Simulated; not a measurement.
# Calculated records

## TiCd: unfolded bands

Symmetry: P4/nmm, No. 129, tetragonal system. Conventional cell: a = 2.904 Å, b = 2.904 Å, c = 8.954 Å, α = 90.00°, β = 90.00°, γ = 90.00°. Nearest to Cd lie 8 Cd at 2.90 to 3.10 Å and 4 Ti at 3.12 Å. Nearest to Ti lie 8 Ti at 2.82 to 2.90 Å and 4 Cd at 3.12 Å. Farther neighbours are not listed.

```
Cd Ti
1.0
     2.90400    0.00000    0.00000
     0.00000    2.90400    0.00000
     0.00000    0.00000    8.95400
Cd Ti
2 2
Direct
  0.50000 0.00000 0.87000
  0.00000 0.50000 0.13000
  0.50000 0.00000 0.39200
  0.00000 0.50000 0.60800
```

```yaml
method: DFT, r2SCAN, plane-wave PAW, default files, scalar-relativistic
program: unnamed code
settings: cutoff 500 eV, 12×12×4 k-mesh, Fermi-Dirac occupations, smearing width 0.05 eV, photon energies (21.2, 100, 900, 1486.7, 5414.7) eV, gaussian fwhm 0.2 eV, lorentzian fwhm at zero 0.1 eV, sample temperature 300 K, light linear, analyser angle 10 deg from the beam (unpolarised) or the polarisation (linear), emission gaussian fwhm 0.8 eV, DOS k mesh 16×16×6, DOS method tetrahedron, spectral half width 0.15 eV, supercell matrix ([0, 0, 1], [1, -1, 0], [2, 2, -2]), primitive lattice ([1.452, 1.452, 2.2385], [1.452, -1.452, 2.2385], [2.904, 0.0, 0.0]) Å, paw
cost: 1 run, 6.8 s in all on 4 threads of AMD EPYC 9R45, shared host (the runs of this entry)
notes: Spin–orbit coupling is left out, which matters for the heavy atoms here.
least_gap_of_the_main_run_on_its_meshes_and_path: under 0.05 eV or none
weight_of_the_stored_levels_near_the_edges_6_ev_each_way_at_most_held_by_levels_of_under_half_a_state: 85 %, in 11.6 levels a point
strongest_listed_peak_within_13_ev_of_the_zero_at_1486p7_ev: 8.9 eV binding, mostly Cd 4d
strongest_listed_peak_within_13_ev_of_the_zero_at_21p2_ev: 8.9 eV binding, mostly Cd 4d
cd_4d_centre_of_the_filled_part: -9.32 eV (10.0 states an atom)
```

In TiCd, 2 % of the unfolded weight of the stored levels near the edges (6 eV each way at most) lies in levels of weight 0.8 or more, which follow one band of the small cell, and 85 % in levels under 0.5; close or degenerate levels can share a band's weight without a visible splitting, and the cell has no clear gap on its mesh. At 21.2 eV the valence spectrum has its highest listed peaks within 10.8 eV at 0.5 eV (Ti 3d), 1.1 eV (Ti 3d), 2.2 eV (Ti 3d), 8.9 eV (Cd 4d) and 9.9 eV (Cd 4d).

[Logs are printed without paths, hosts, clocks, repeated set-up lines and the standing remarks that a program may print on its own settings, such as how far it seeks lower states.]

[Hosts, paths, dates, database ids (printed as entryN), source tags and the programs' standing remarks are cut or masked in the printed files.]

[Maps of the electrostatic potential energy from the program leave out the sawtooth potential of an applied field or a dipole correction, so their vacuum need not be flat; work functions include it.]
